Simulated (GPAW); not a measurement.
# Energy-loss spectra of LiH at finite momentum

Wanted: the plasmon energy of LiH and how it moves with q. The cell comes from an older database entry, whose edges can differ from later determinations, mostly by under a per cent.

Program: GPAW 26.7.0. Level of theory: DFT, PBE, plane-wave PAW (GPAW data sets), scalar-relativistic, RPA, finite momentum transfer. Results are calculated unless marked as measured.

This is a report of a sequence of runs, with most program output left out.

The database entry behind the starting cell differs from later determinations by our own check (the deuteride, about 0.2 % short), so it need not match the best structure at ambient conditions.

### 1. Starting point

The structure is cubic, space group Fm-3m (No. 225). Conventional cell: a = 4.074 Å, b = 4.074 Å, c = 4.074 Å, α = 90.00°, β = 90.00°, γ = 90.00°. Nearest to Li lie 6 H at 2.04 Å. H has 6 Li at 2.04 Å nearest. Farther neighbours are not listed.

Coordinates:

```cif
data_structure
_symmetry_space_group_name_H-M 'P 1'
_symmetry_Int_Tables_number 1
_cell_length_a 2.8804
_cell_length_b 2.8804
_cell_length_c 2.8804
_cell_angle_alpha 60.000
_cell_angle_beta 60.000
_cell_angle_gamma 60.000
_cell_volume 16.90
loop_
_atom_site_label
_atom_site_type_symbol
_atom_site_fract_x
_atom_site_fract_y
_atom_site_fract_z
_atom_site_occupancy
Li1 Li 0.00000 0.00000 0.00000 1
H2 H 0.50000 0.50000 0.50000 1
```

### 2. Ground state

The self-consistent density comes first; it also tells whether there is a gap, which decides the occupations and the need for a Drude term.

This step: DFT, PBE, plane-wave PAW (GPAW data sets), scalar-relativistic, ground state (GPAW 26.7.0).

gs.py reads:

```python
from ase import Atoms
from ase.dft.bandgap import bandgap
from gpaw import GPAW, PW, FermiDirac

atoms = Atoms(['Li', 'H'],
              cell=[[0.000000000000, 2.036750000000, 2.036750000000],
                    [2.036750000000, 0.000000000000, 2.036750000000],
                    [2.036750000000, 2.036750000000, 0.000000000000]],
              scaled_positions=[[0.000000000000, 0.000000000000, 0.000000000000],
                                [0.500000000000, 0.500000000000, 0.500000000000]],
              pbc=[True, True, True])
atoms.calc = GPAW(mode=PW(500), xc='PBE', kpts={'size': (9, 9, 9), 'gamma': True},
                  occupations=FermiDirac(0.05), maxiter=150, txt='gs.txt')
print('energy (eV)', atoms.get_potential_energy())
print('Fermi level (eV)', atoms.calc.get_fermi_level())
print('valence electrons', atoms.calc.get_number_of_electrons())
print('gap (eV)', bandgap(atoms.calc, output=None)[0])
print('direct gap (eV)', bandgap(atoms.calc, direct=True, output=None)[0])
atoms.calc.write('gs.gpw')
```

Run with:

```console
$ OMP_NUM_THREADS=1 python gs.py
```

It took 2.4 s on 1 thread of Arm Neoverse V2, shared host; peak memory 0.11 GiB.

Read-outs, printed or worked out from the files:

```
energy                 : -6.097 eV
Fermi energy           : 0.5953 eV
gap on the k-mesh      : 3.280 eV
direct gap on the mesh : 3.280 eV
electrons              : 2
```

There is a gap, 3.28 eV on this mesh (points off the mesh can give less).

### 3. Bands for the response

At the fixed density, many empty bands are solved on the mesh of the response, since the spectrum sums over them.

This step: DFT, PBE, plane-wave PAW (GPAW data sets), scalar-relativistic, bands at fixed density (GPAW 26.7.0).

nscf.py reads:

```python
from ase.dft.bandgap import bandgap
from gpaw import GPAW, FermiDirac

calc = GPAW('gs.gpw').fixed_density(kpts={'size': (15, 15, 15), 'gamma': True}, nbands=19, convergence={'bands': 13},
                                    occupations=FermiDirac(0.001), txt='nscf.txt')
print('gap (eV)', bandgap(calc, output=None)[0])
print('direct gap (eV)', bandgap(calc, direct=True, output=None)[0])
print('top band over the Fermi level (eV)', min(calc.get_eigenvalues(kpt=k)[12] for k in range(len(calc.get_ibz_k_points()))) - calc.get_fermi_level())
calc.write('full.gpw', mode='all')
```

Run with:

```console
$ OMP_NUM_THREADS=1 python nscf.py
```

Run time: 10 s. Hardware: 1 thread; peak memory 0.14 GiB.

This step gave:

| Property | Result |
| --- | --- |
| gap on the k-mesh | 3.098 eV |
| direct gap on the mesh | 3.098 eV |

### 4. Loss at finite momentum

At finite momentum transfer the loss function −Im 1/ε shows plasmons and single-particle transitions.

This step: DFT, PBE, plane-wave PAW (GPAW data sets), scalar-relativistic, RPA, finite momentum transfer (GPAW 26.7.0).

eels.py reads:

```python
import numpy as np
from gpaw.response.df import DielectricFunction

df = DielectricFunction('full.gpw', frequencies={'type': 'nonlinear', 'domega0': 0.03, 'omega2': 8},
                        ecut=60,
                        eta=0.1,
                        nbands=13,
                        txt='df.txt')
for i, q_c in enumerate([[0.1333333333, 0.0000000000, 0.0000000000], [0.2666666667, 0.0000000000, 0.0000000000], [0.5333333333, 0.0000000000, 0.0000000000]]):
    df.get_eels_spectrum(xc='RPA', q_c=np.array(q_c), filename=f'eels_{i}.csv')
```

Run with:

```console
$ OMP_NUM_THREADS=1 python eels.py
```

The job ended after 6.8 s (1 thread; peak memory 0.14 GiB).

This step gave:

| Quantity | Value |
| --- | --- |
| centre of weight of the strongest loss peak in the window | 15.57 eV |

The loss function −Im 1/ε(q,E) has structure finer than the step of the table below, so its rows give means over 1 eV, whole bins alone (the curve runs from 0 to 29.5 eV). Peaks (eV: height): q = 0.36 Å⁻¹ 11.3: 1.10, 14.8: 2.26, 15.5: 2.31, 16.2: 2.28; q = 0.71 Å⁻¹ 16.2: 2.08, 16.9: 2.04; q = 1.42 Å⁻¹ 12.3: 0.408, 17.0: 1.22, 17.6: 1.25, 20.2: 0.788, 22.3: 0.619.

The momentum lies along (-0.58, 0.58, 0.58); shown as far as the bands summed reach, 29 eV. Loss function −Im 1/ε(q,E) against energy loss; means over each step:

```tsv
energy loss (eV)	q = 0.36 Å⁻¹	q = 0.71 Å⁻¹	q = 1.42 Å⁻¹
1	0.00122	8.8e-4	4.8e-4
2	0.00288	0.00192	0.00104
3	0.00789	0.00353	0.00180
4	0.0810	0.00834	0.00326
5	0.142	0.0835	0.0149
6	0.161	0.189	0.0823
7	0.163	0.180	0.160
8	0.227	0.196	0.173
9	0.340	0.253	0.197
10	0.562	0.414	0.240
11	0.912	0.679	0.311
12	0.844	0.720	0.347
13	1.12	0.738	0.282
14	1.46	1.10	0.395
15	2.06	1.50	0.484
16	2.12	1.84	0.701
17	1.57	1.83	1.04
18	1.04	1.26	0.968
19	0.684	0.809	0.709
20	0.406	0.532	0.704
21	0.249	0.379	0.619
22	0.224	0.297	0.497
23	0.176	0.211	0.509
24	0.130	0.188	0.539
25	0.131	0.193	0.533
26	0.128	0.193	0.376
27	0.124	0.151	0.394
28	0.112	0.129	0.236
```

### 5. Summary of results

| Property | Result |
| --- | --- |
| centre of weight of the strongest loss peak in the window (loss at finite momentum, q = 0.36 per Å) | 15.6 eV |

**Reading.** At q = 0.36 Å⁻¹ the loss function has distinct maxima near 12.9 eV, 14.7 eV, 15.5 eV and 16.3 eV. Loss at finite momentum: the centre of weight of the main loss peak, taken over the points above half height, moves from 15.6 eV at q = 0.36 Å⁻¹ to 17.7 eV at 1.42 Å⁻¹. Heights and fine structure depend on the k-mesh and the broadening typed. The window ends at 29 eV, and stronger loss can lie above it. Excitons are missing, and the PBE gap sets the onset of loss too low as a rule.

[Machine, clock and banner lines and Python warnings are left out of the logs.]

[Logs are printed without paths, hosts, clocks, repeated set-up lines and the standing remarks that a program may print on its own settings, such as how far it seeks lower states.]

[Hosts, paths, dates, database ids (printed as entryN), source tags and the programs' standing remarks are cut or masked in the printed files.]
